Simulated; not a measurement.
# Monolayer H-MoTe2, strain -2 %: surface electronic structure

How far below the vacuum do the levels of monolayer H-MoTe2, strain -2 % lie, and where along the normal do they sit? Spin–orbit coupling is left out of the bands unless a step names it.

Program: an electronic-structure code. Level of theory: DFT, PBEsol, plane-wave PAW, scalar-relativistic; PAW set soft_1. Results are calculated unless marked as measured.

## (1) Starting point

Symmetry: P6_3/mmc, No. 194, hexagonal system. Conventional cell: a = 3.518 Å, b = 3.518 Å, c = 13.974 Å, α = 90.00°, β = 90.00°, γ = 120.00°. Nearest to Te lie 3 Mo at 2.72 Å. Nearest to Mo lie 6 Te at 2.72 Å. Farther neighbours and most contacts between anions are not listed.

## (2) The crystal that the slab is cut from

The crystal itself, as given and without relaxation, is the reference for what the surface changes.

input.yaml reads:

```yaml
crystal:
  lattice:
    - [3.5182, 0.0, 0.0]
    - [-1.7591, 3.0468505756, 0.0]
    - [0.0, 0.0, 13.9736]
  atoms:
    - { symbol: Te, position: [0.6666666667, 0.3333333333, 0.379] }
    - { symbol: Te, position: [0.3333333333, 0.6666666667, 0.879] }
    - { symbol: Te, position: [0.6666666667, 0.3333333333, 0.121] }
    - { symbol: Te, position: [0.3333333333, 0.6666666667, 0.621] }
    - { symbol: Mo, position: [0.6666666667, 0.3333333333, 0.75] }
    - { symbol: Mo, position: [0.3333333333, 0.6666666667, 0.25] }
kpoints:
  mp_grid: { grid: [12, 12, 2] }
scf:
  occupations: { method: fermi_dirac, width: 0.02 }
  n_extra_bands: 12
hamiltonian:
  xc: pbesol
  pseudopotentials: { kind: paw, paw: { folder: soft_1 }, xc_functional: pbe }
output:
  forces: true
  stress: true
  dos:
    projected: true
    de: 0.05
    e_range: [-30, 12]
    nscf_kmesh: { grid: [12, 12, 4] }
```

Command:

```console
> dft run input.yaml --threads 4 --pin off --max-ram 11264MiB --backend cpu --events-out ev --progress --plain --runs-dir out
```

Numbers of over 12 decimals in the logs are rounded to 6 here.

The log of the run:

```text
scf.n_extra_bands = 12 over 46 filled bands (N_el = 92.0): the run solves 58 bands
Engine: dft, x86_64-unknown-linux-gnu
Pseudopotentials: kind: paw
Pseudopotential: Te, paw, valence charge 16, recommended cutoff 420 eV (normal), soft_1/Te.paw
Pseudopotential: Mo, paw, valence charge 14, recommended cutoff 420 eV (normal), soft_1/Mo.paw
Functional definition: PBEsol
  exchange = pbesol_x
  correlation = pbesol_c
Crystal: 6 atoms, lattice volume = 149.789 Å³
Basis set: ecut = 420 eV, 2909 PW (Γ), exchange–correlation on 48×48×192 points (8 copies of the dense FFT grid, shifted against one another)
Bands: 58, of which v1, the nominal top of the filled ones, is band 46 counted from 1 (45 counted from 0)
Symmetry: 24 space group operations
Space group: P63/mmc (ITA 194), of the structure as read, at distance tolerance 5.3e-5 Å
k-points: 38 of 288
Non-local potential: Te, projectors of the file, l = 0: 2, l = 1: 2, l = 2: 2, l = 3: 1
Non-local potential: Mo, projectors of the file, l = 0: 3, l = 1: 2, l = 2: 2, l = 3: 1
PAW form: soft (Blöchl's): semilocal exchange-correlation on the pseudo side does not see the compensation charge
PAW frozen core: Te, regenerated for the run's functional, and the local potential with it (the file was generated under x = pbe(κ = 0.804, μ = 0.219515), c = pbe(β = 0.066725))
PAW frozen core: Mo, regenerated for the run's functional, and the local potential with it (the file was generated under x = pbe(κ = 0.804, μ = 0.219515), c = pbe(β = 0.066725))
PAW one-centre angular grid: Te, 590 points (default); XC on 64 Gauss nodes
PAW one-centre angular grid: Mo, 590 points (default); XC on 64 Gauss nodes
Initial density: superposition of atomic densities (chi_scale 0.1, normalization cell, long waves kept (reshape's long-wave potential 0.01 eV rms))
Initial wavefunctions: pseudopotential atomic-orbital guess
Functional: x = pbesol(κ = 0.804, μ = 0.123457), c = pbesol(β = 0.046)
SCF iter   1: F=—  HF=-37404.791635 eV  |F-HF|=—  |Δ(HF+E_count)|=         —  Δρ=5.69e-2  dr2=7.02e0  ethr=3.10e-3  ⟨swp⟩=7.3  Hψ=8898  notcnv=0  defer=3
preconditioner: auto → Resta (q_TF=auto, 2.515 Å⁻¹)  ε∞=5.6  [insulator: Δε(μ)=0.733 eV  Ē_g=8.450 eV  σ=0.020 eV  W_gap=1.00  n_scr=52 (ndim 8)  ℏωp=18.2 eV  f_vac=0.007  D(μ)=0.00/eV (n_scr^D=0)  ε∞_Penn≈5.6]
SCF iter   2: F=—  HF=-37403.538799 eV  |F-HF|=—  |Δ(HF+E_count)|=    1.25e0  Δρ=2.99e-2  dr2=1.84e0  ethr=3.10e-3  ⟨swp⟩=2.0  Hψ=3127  notcnv=0  defer=181
SCF iter   3: F=—  HF=-37403.127604 eV  |F-HF|=—  |Δ(HF+E_count)|=   4.11e-1  Δρ=3.93e-3  dr2=2.09e-2  ethr=2.00e-3  ⟨swp⟩=2.2  Hψ=2871  notcnv=0  defer=181
SCF iter   4: F=—  HF=-37403.126904 eV  |F-HF|=—  |Δ(HF+E_count)|=   7.00e-4  Δρ=1.19e-3  dr2=3.53e-3  ethr=2.27e-5  ⟨swp⟩=2.1  Hψ=3554  notcnv=0  defer=181
SCF iter   5: F=—  HF=-37403.126560 eV  |F-HF|=—  |Δ(HF+E_count)|=   3.44e-4  Δρ=2.74e-4  dr2=2.05e-4  ethr=3.84e-6  ⟨swp⟩=2.0  Hψ=2696  notcnv=0  defer=181
SCF iter   6: F=—  HF=-37403.126597 eV  |F-HF|=—  |Δ(HF+E_count)|=   3.74e-5  Δρ=1.19e-4  dr2=3.89e-5  ethr=2.23e-7  ⟨swp⟩=2.0  Hψ=2474  notcnv=0  defer=181
SCF iter   7: F=—  HF=-37403.126618 eV  |F-HF|=—  |Δ(HF+E_count)|=   2.10e-5  Δρ=2.13e-5  dr2=8.88e-7  ethr=4.23e-8  ⟨swp⟩=2.0  Hψ=2595  notcnv=0  defer=181
SCF iter   8: F=—  HF=-37403.126618 eV  |F-HF|=—  |Δ(HF+E_count)|=   3.83e-7  Δρ=8.18e-6  dr2=1.38e-7  ethr=1.09e-10  ⟨swp⟩=13.4  Hψ=11632  notcnv=0
SCF iter   9: F=-37403.126618 eV  HF=-37403.126618 eV  |F-HF|=3.43e-9  |Δ(HF+E_count)|=   1.38e-8  Δρ=1.89e-6  dr2=4.75e-9  ethr=1.09e-10  ⟨swp⟩=4.3  Hψ=7023  notcnv=0
SCF 1 converged in 9 iterations: F = -37403.126618 eV  dr2 = 4.75e-9
  greatest PAW one-centre occupation: 0.998 electrons in one spin orbital (limit 2), on the Mo atom at site 5 (counted from 0), in its partial waves of l = 0
NSCF: frozen V_eff on 57 k-points
SCF converged after 9 iterations
Free energy (F): -37403.126618 eV
Harris-Foulkes:  -37403.126618 eV  (|F-HF|=3.43e-9)
Internal energy: -37403.126618 eV  (E = F + TS)
E sigma→0 (E₀):  -37403.126618 eV
Fermi energy:    12.659899 eV
--- Per-component energies (eV) ---
  E_band       = -1155.086598
  E_kinetic    = 1537.545752
  E_local      = -8849.117092  (includes V_loc(G=0)·N_el)
  E_nonlocal   = 578.100782
  E_hartree    = 4168.536486
  E_xc         = -837.304365
  E_vxc        = -847.223346  (∫ρ·V_xc dr)
  E_paw        = -24686.184854  (= ΣΔE_a)
  E_vpaw       = -1911.469453  (= ΣTr[D̂ρ^β])
  E_aug_tail   = 0.000443  (compensation charges beyond the density's cutoff)
  E_ewald      = -9316.621616
  E_core_change = 1.917845  (= ΣΔE_core)
  E_smearing   = -0.000000  (= −TS)
  E_closure    = -0.000000  (closes the sum)
  Σ components = -37403.126618   (vs F -37403.126618, Δ=0.00e0)
--- Forces (eV/Å), atoms counted from 1 ---
  atom   1  Te     0.00000000    -0.00000000    -0.09072148
  atom   2  Te     0.00000000     0.00000000    -0.09072148
  atom   3  Te     0.00000000    -0.00000000     0.09072148
  atom   4  Te    -0.00000000     0.00000000     0.09072148
  atom   5  Mo    -0.00000000    -0.00000000     0.00000000
  atom   6  Mo     0.00000000     0.00000000     0.00000000
  max |Σ_I F_I| component: 2.31e-17 eV/Å
--- Stress (GPa, compression-positive) ---
       -1.308867      -0.000000       0.000000
        0.000000      -1.308867       0.000000
        0.000000       0.000000      -0.685807
  P = ⅓ Tr σ = -1.1012 GPa (-11.012 kbar)
--- Band table (eV; the first three rows and the last of 38) ---
  k-point 0: bands = [... 42 lower, 11.2990, 11.2990, 11.9970, 12.3142, 15.2195, 15.2195, 15.3519, 15.3519, ... 8 higher]
  k-point 1: bands = [... 42 lower, 11.2814, 11.2814, 12.2344, 12.2344, 15.2571, 15.2571, 15.2571, 15.2571, ... 8 higher]
  k-point 2: bands = [... 42 lower, 11.2752, 11.2754, 12.1892, 12.2133, 14.8525, 14.9593, 14.9991, 15.1238, ... 8 higher]
  k-point 37: bands = [... 42 lower, 10.3250, 10.3250, 12.0903, 12.0903, 13.2839, 13.2839, 13.9214, 13.9214, ... 8 higher]
```

It took 22 s on 4 threads of Intel Xeon at 2.50GHz (Skylake/Cascade Lake), shared host; peak memory 0.65 GiB.

In the SCF lines HF is the Harris–Foulkes energy and dr2 the Hartree energy of the density residual, in eV; the loop may stop once dr2 is under the threshold and the program's other checks hold. Hψ counts applications of the Hamiltonian.

This step gave:

* free energy: -37403.1266 eV
* Fermi energy: 12.66 eV
* symmetry operations: 24
* pressure: -1.101 GPa
* gap on the k-mesh: 0.7373 eV
* zero of energy: valence-band maximum
* share of occupied states in no projected shell: 0.0114 of the occupied states in the window

This run's widths, added to any smearing of the DOS itself: Gaussian 0.1 eV, Lorentzian 0.05 eV plus 0.05 an eV of depth. Intensity against binding energy, zero at the valence-band maximum; values in % of the maximum within 13 eV:

| binding energy (eV) | 21.2 eV | 100 eV | 150 eV | 1486.7 eV | 8047.8 eV |
| --- | --- | --- | --- | --- | --- |
| -1 | 0.908 | 1.05 | 0.968 | 0.991 | 0.743 |
| 0 | 8.58 | 8.49 | 8.74 | 8.44 | 5.34 |
| 1 | 66.3 | 59.2 | 65.8 | 60.8 | 32.9 |
| 2 | 66.9 | 70.1 | 67.7 | 69.1 | 46.9 |
| 3 | 47.7 | 58.1 | 49.5 | 55.1 | 43.8 |
| 4 | 28.2 | 38.9 | 29.8 | 35.9 | 31.9 |
| 5 | 37.0 | 52.7 | 38.5 | 48.7 | 44.2 |
| 6 | 3.63 | 5.94 | 4.10 | 5.23 | 5.22 |
| 7 | 0.972 | 2.24 | 1.46 | 1.76 | 2.12 |
| 8 | 0.605 | 2.42 | 1.43 | 1.68 | 2.50 |
| 9 | 0.653 | 4.56 | 2.51 | 2.93 | 4.92 |
| 10 | 2.34 | 20.6 | 11.1 | 12.9 | 22.6 |
| 11 | 6.97 | 85.7 | 44.7 | 52.8 | 95.2 |
| 12 | - | 38.3 | 18.9 | 23.0 | 42.8 |
| 13 | - | 11.3 | 5.52 | 6.67 | 12.5 |
| 14 | - | 2.86 | 1.46 | 1.75 | 3.15 |

Recipe: projected DOS times atomic cross section and asymmetry factor (unpolarised light, 54.7° from the beam), occupied states only, Fermi edge at 20 K, a Lorentzian width of 0.05 eV growing by 0.05 eV per eV of binding energy, and a resolution of 0.1 eV. Curves are cut 10 eV under the photon energy, above any shell that the free atom's threshold puts out of reach, or at the lower edge of the window: 11.2 eV at 21.2 eV, 14.5 eV at 100 eV, 14.5 eV at 150 eV, 14.5 eV at 1486.7 eV and 14.5 eV at 8047.8 eV. Matrix elements of the solid and inelastic losses aren't modelled, nor non-dipole terms, which matter above 3 keV.

Share of each shell in the spectrum's area (%), by photon energy:

| shell | 21.2 eV | 100 eV | 150 eV | 1486.7 eV | 8047.8 eV |
| --- | --- | --- | --- | --- | --- |
| Te 5s | 0.2 | 34.2 | 20.6 | 23.5 | 47.4 |
| Te 5p | 28.2 | 36.4 | 22.4 | 38.8 | 45.0 |
| Mo 5s | 0.0 | 1.9 | 1.0 | 1.0 | 1.8 |
| Mo 4d | 71.5 | 26.6 | 55.8 | 36.2 | 5.6 |

Cross sections used, in Mb an electron:

| shell | 21.2 eV | 100 eV | 150 eV | 1486.7 eV | 8047.8 eV |
| --- | --- | --- | --- | --- | --- |
| Te 5s | 0.034 | 0.042 | 0.027 | 8.4e-4 | 3.3e-5 |
| Te 5p | 1.4 | 0.020 | 0.013 | 6.2e-4 | 1.4e-5 |
| Mo 5s | 0.022 | 0.014 | 0.0084 | 2.2e-4 | 7.6e-6 |
| Mo 4d | 5.0 | 0.021 | 0.047 | 8.4e-4 | 2.5e-6 |

## (3) Relaxing the atoms

System of this step: Te2Mo. The cell holds 3 atoms: 2 Te and 1 Mo. Its edges and angles: a = 3.448 Å, b = 3.448 Å, c = 18.605 Å, α = 90.0°, β = 90.0°, γ = 120.0°. It derives from Te2Mo. How the cell was made: sheets cut from a layered crystal; 1 sheet; biaxial strain (%): -2. Regions: L1, 1 atom (1 Te); L2, 1 atom (1 Mo); L3, 1 atom (1 Te). Vacuum lies along c.

Levels and vacuum steps follow bond lengths, so the atoms are relaxed first. A dispersion term is on.

input.yaml reads:

```yaml
crystal:
  lattice:
    - [3.447836, 0.0, 0.0]
    - [-1.723918, 2.9859135645, 0.0]
    - [0.0, 0.0, 18.6051888]
  atoms:
    - { symbol: Te, position: [0.666666667, 0.333333333, 0.596886649] }
    - { symbol: Mo, position: [0.333333333, 0.666666667, 0.5] }
    - { symbol: Te, position: [0.666666667, 0.333333333, 0.403113351] }
kpoints:
  mp_grid: { grid: [6, 6, 1] }
scf:
  occupations: { method: fermi_dirac, width: 0.02 }
  n_extra_bands: 8
hamiltonian:
  xc: pbesol
  pseudopotentials: { kind: paw, paw: { folder: soft_1 }, xc_functional: pbe }
  dispersion: d3bj
output:
  forces: true
  write_potential: true
  volumetric_format: []
relax:
  f_tol: 0.03
  max_steps: 45
```

The log of the run:

```text
[...]
Crystal: 3 atoms, lattice volume = 191.539 Å³
Basis set: ecut = 420 eV, 3735 PW (Γ), exchange–correlation on 48×48×250 points (8 copies of the dense FFT grid, shifted against one another)
Bands: 31, of which v1, the nominal top of the filled ones, is band 23 counted from 1 (22 counted from 0)
Symmetry: 12 space group operations
[...]
k-points: 7 of 36 (time reversal used)
[...]
SCF iter   1: F=—  HF=-18703.271328 eV  |F-HF|=—  |Δ(HF+E_count)|=         —  Δρ=3.04e-2  dr2=2.38e0  ethr=3.10e-3  ⟨swp⟩=10.4  Hψ=1219  notcnv=0
[...]
SCF iter   7: F=-18702.550691 eV  HF=-18702.550699 eV  |F-HF|=7.99e-6  |Δ(HF+E_count)|=   7.15e-6  Δρ=8.23e-5  dr2=1.67e-5  ethr=4.89e-8  ⟨swp⟩=11.6  Hψ=1753  notcnv=0
SCF 1 converged in 7 iterations: F = -18702.550691 eV  dr2 = 1.67e-5
[...]
relax step   1: F+E_penalty+E_count = -18702.55069129 eV  Δ(F+E_penalty+E_count) = +0.000e0 eV  max|allowed force component| = 1.739e-1 eV/Å  Δτ_max = 0.0000 Å  (7 SCF iters, dr2 threshold 2.25e-5 eV, accepted)
[...]
iter 1 solved again at ethr=4.48e-5 eV; its pass at ethr=3.10e-3 eV (dr2=2.06e-2 eV) is discarded
[...]
SCF iter   6: F=-18702.535984 eV  HF=-18702.535984 eV  |F-HF|=8.41e-8  |Δ(HF+E_count)|=   8.80e-7  Δρ=1.09e-5  dr2=4.05e-7  ethr=4.11e-9  ⟨swp⟩=11.9  Hψ=1569  notcnv=0
SCF 2 converged in 6 iterations: F = -18702.535984 eV  dr2 = 4.05e-7
[...]
relax step   2: F+E_penalty+E_count = -18702.53598381 eV  Δ(F+E_penalty+E_count) = +1.471e-2 eV  max|allowed force component| = 4.775e-1 eV/Å  Δτ_max = 0.0463 Å  (6 SCF iters, dr2 threshold 1.89e-6 eV, rejected (line search))
SCF iter   1: F=—  HF=-18702.554272 eV  |F-HF|=—  |Δ(HF+E_count)|=         —  Δρ=1.70e-3  dr2=1.01e-2  ethr=2.31e-4  ⟨swp⟩=5.1  Hψ=549  notcnv=0  defer=18
[...]
SCF iter   7: F=-18702.552724 eV  HF=-18702.552724 eV  |F-HF|=2.94e-9  |Δ(HF+E_count)|=   3.16e-8  Δρ=1.49e-6  dr2=9.25e-9  ethr=2.17e-10  ⟨swp⟩=10.7  Hψ=1364  notcnv=0
SCF 3 converged in 7 iterations: F = -18702.552724 eV  dr2 = 9.25e-9
relax step   3: F+E_penalty+E_count = -18702.55272378 eV  Δ(F+E_penalty+E_count) = -2.032e-3 eV  max|allowed force component| = 8.341e-3 eV/Å  Δτ_max = 0.0124 Å  (7 SCF iters, accepted)
NSCF: frozen V_eff on 7 k-points
the band table was solved once a step of the walk had ended and its energy, with any forces and stress, was formed, with the checks that follow a solve (1399 applications of the Hamiltonian). They found nothing against the state; the energy, forces and stress were not computed again (output.eigenvalues in the input reference)
WARN: The output density's exchange-correlation potential varies sharply where the density is thin. Do not read a vacuum level from v_tot or v_xc, or from such a field of the output density. On a cell that repeats whose density bears no net charge and no dipole along the vacuum's axis use v_es (v_loc + v_h of the components); under efield.dipole_correction with no amplitude use v_es + v_field, which holds any externa [...]
SCF converged after 7 iterations
Free energy (F): -18702.552724 eV
[...]
Internal energy: -18702.552724 eV  (E = F + TS)
E sigma→0 (E₀):  -18702.552724 eV
Fermi energy:    2.410973 eV
[...]
--- Forces (eV/Å), atoms counted from 1 ---
  atom   1  Te    -0.00000000    -0.00000000    -0.00834072
  atom   2  Mo     0.00000000     0.00000000     0.00000000
  atom   3  Te    -0.00000000    -0.00000000     0.00834072
  max |Σ_I F_I| component: 9.25e-18 eV/Å
--- Band table (eV; the first three rows and the last of 7) ---
  k-point 0: bands = [... 19 lower, 0.2087, 1.0192, 1.0192, 1.0891, 5.2049, 5.2049, 5.5006, 5.5006, ... 4 higher]
  k-point 1: bands = [... 19 lower, 0.5472, 0.5493, 0.9494, 1.0610, 3.8552, 4.1551, 4.7291, 5.4404, ... 4 higher]
  k-point 2: bands = [... 19 lower, -0.1934, 0.1846, 0.6984, 1.3033, 3.2693, 3.7285, 4.5582, 5.6452, ... 4 higher]
  k-point 6: bands = [... 19 lower, -1.3839, -1.1556, -0.0610, 1.7856, 3.0962, 3.5646, 4.5539, 6.1901, ... 4 higher]
--- Relaxed structure (3 steps of the walk, 2 accepted, 0 SCFs on fresh bases) ---
  F+E_penalty+E_count = -18702.55272378 eV   max|allowed force component| = 8.341e-3 eV/Å
  atoms:
    - { symbol: Te, position: [0.666667, 0.333333, 0.597550] }
    - { symbol: Mo, position: [0.333333, 0.666667, 0.5] }
    - { symbol: Te, position: [0.666667, 0.333333, 0.402450] }
```

It took 14 s on 4 threads; peak memory 0.5 GiB.

Step by step:

| step | energy less that of the first step (eV) | largest force component (eV/Å) |
| --- | --- | --- |
| 1 | 0.0000 | 0.1739 |
| 2 | 0.0147 | 0.4775 |
| 3 | -0.0020 | 0.0083 |

Relaxation step 2 was tried and not accepted.

The run keeps the 12 symmetry operations that it works with, so distortions that break them were not tested.

The atoms that moved most (Å):

| atom | dx | dy | dz | length |
| --- | --- | --- | --- | --- |
| Te1 | 0.000 | 0.000 | 0.012 | 0.012 |
| Te3 | 0.000 | 0.000 | -0.012 | 0.012 |

Final coordinates:

```xyz
3
Lattice="3.4478 0.0000 0.0000 -1.7239 2.9859 0.0000 0.0000 0.0000 18.6052" Properties=species:S:1:pos:R:3
Te    1.7239    0.9953   11.1175
Mo    0.0000    1.9906    9.3026
Te    1.7239    0.9953    7.4876
```

A gap read on the k-mesh alone can miss the band edges.

This step gave:

| Quantity | Value |
| --- | --- |
| free energy | -18702.5527 eV |
| Fermi energy | 2.411 eV |
| symmetry operations | 12 |
| gap on the k-mesh | 1.273 eV |
| ionisation potential, upper face | 4.886 eV |
| upper vacuum level less the lowest empty level (Kohn–Sham affinity) | 3.613 eV |
| ionisation potential, lower face | 4.886 eV |

The relaxation ends 0.7 meV an atom lower, with a largest force component of 0.0083 eV/Å.

## (4) Layer-resolved bands, DOS and potential

The main run: bands along the zone's path, the projected DOS and the planar potential.

input.yaml reads:

```yaml
crystal:
  lattice:
    - [3.4478360002, 0.0, 0.0]
    - [-1.7239180001, 2.9859135643, 0.0]
    - [0.0, 0.0, 18.6051888]
  atoms:
    - { symbol: Te, position: [0.6666666667, 0.3333333333, 0.5975504644] }
    - { symbol: Mo, position: [0.3333333333, 0.6666666667, 0.5] }
    - { symbol: Te, position: [0.6666666667, 0.3333333333, 0.4024495356] }
kpoints:
  mp_grid: { grid: [12, 12, 1] }
scf:
  occupations: { method: fermi_dirac, width: 0.02 }
  n_extra_bands: 8
hamiltonian:
  xc: pbesol
  pseudopotentials: { kind: paw, paw: { folder: soft_1 }, xc_functional: pbe }
output:
  forces: true
  write_potential: true
  volumetric_format: []
  dos:
    projected: true
    de: 0.05
    e_range: [-30, 12]
    method: { smearing: { sigma: 0.12, scheme: gaussian } }
  eigenstates:
    kpoints:
      - [0.33333333, 0.33333333, 0.0]
      - [0.31666667, 0.31666667, 0.0]
      - [0.3, 0.3, 0.0]
      - [0.28333333, 0.28333333, 0.0]
      - [0.26666667, 0.26666667, 0.0]
      - [0.25, 0.25, 0.0]
      # [... 40 more points ...]
      - [0.36666667, 0.26666667, 0.0]
      - [0.35, 0.3, 0.0]
    e_range: [-8.0, 6.0]
    unfold:
      supercell_matrix: [[1, 0, 0], [0, 1, 0], [0, 0, 1]]
      layers:
        axis: 3
        edges: [0.187456, 0.426837, 0.467751, 0.532249, 0.573163, 0.812544]
```

The log of the run:

```text
[...]
Crystal: 3 atoms, lattice volume = 191.539 Å³
Basis set: ecut = 420 eV, 3735 PW (Γ), exchange–correlation on 48×48×250 points (8 copies of the dense FFT grid, shifted against one another)
Bands: 31, of which v1, the nominal top of the filled ones, is band 23 counted from 1 (22 counted from 0)
Symmetry: 12 space group operations
[...]
k-points: 19 of 144 (time reversal used)
[...]
SCF iter   1: F=—  HF=-18702.206869 eV  |F-HF|=—  |Δ(HF+E_count)|=         —  Δρ=3.06e-2  dr2=2.43e0  ethr=3.10e-3  ⟨swp⟩=11.5  Hψ=3517  notcnv=0
[...]
SCF iter   9: F=-18701.473426 eV  HF=-18701.473426 eV  |F-HF|=1.06e-8  |Δ(HF+E_count)|=   3.12e-8  Δρ=2.78e-6  dr2=2.20e-8  ethr=2.17e-10  ⟨swp⟩=21.8  Hψ=5269  notcnv=0
SCF 1 converged in 9 iterations: F = -18701.473426 eV  dr2 = 2.20e-8
[...]
SCF converged after 9 iterations
Free energy (F): -18701.473426 eV
[...]
Internal energy: -18701.473426 eV  (E = F + TS)
E sigma→0 (E₀):  -18701.473426 eV
Fermi energy:    2.397904 eV
[...]
--- Forces (eV/Å), atoms counted from 1 ---
  atom   1  Te     0.00000000    -0.00000000     0.07764806
  atom   2  Mo     0.00000000     0.00000000     0.00000000
  atom   3  Te     0.00000000    -0.00000000    -0.07764806
  max |Σ_I F_I| component: 9.25e-18 eV/Å
--- Band table (eV; the first three rows and the last of 19) ---
  k-point 0: bands = [... 19 lower, 0.2071, 1.0196, 1.0196, 1.0897, 5.2055, 5.2055, 5.5007, 5.5007, ... 4 higher]
  k-point 1: bands = [... 19 lower, 0.2960, 0.8831, 1.0633, 1.0979, 4.7538, 4.8522, 5.2641, 5.2816, ... 4 higher]
  k-point 2: bands = [... 19 lower, 0.5476, 0.5479, 0.9499, 1.0614, 3.8549, 4.1555, 4.7289, 5.4409, ... 4 higher]
  k-point 18: bands = [... 19 lower, -1.3830, -1.1563, -0.0608, 1.7838, 3.0964, 3.5649, 4.5522, 6.1903, ... 4 higher]
```

It took 21 s on 4 threads; peak memory 0.59 GiB; 58 s of CPU time.

Numbers from this step:

- free energy: -18701.4734 eV
- Fermi energy: 2.398 eV
- gap on the k-mesh: 1.271 eV
- share of occupied states in no projected shell: 0.0116 of the occupied states in the window
- ionisation potential, upper face: 4.888 eV
- upper vacuum level less the lowest empty level (Kohn–Sham affinity): 3.683 eV
- ionisation potential, lower face: 4.888 eV
- gap on the path: 1.205 eV

(Continued in part 2 of 2.)

[Logs are printed without paths, hosts, clocks, repeated set-up lines and the standing remarks that a program may print on its own settings, such as how far it seeks lower states.]

[Hosts, paths, dates, database ids (printed as entryN), source tags and the programs' standing remarks are cut or masked in the printed files.]

[Maps of the electrostatic potential energy from the program leave out the sawtooth potential of an applied field or a dipole correction, so their vacuum need not be flat; work functions include it.]
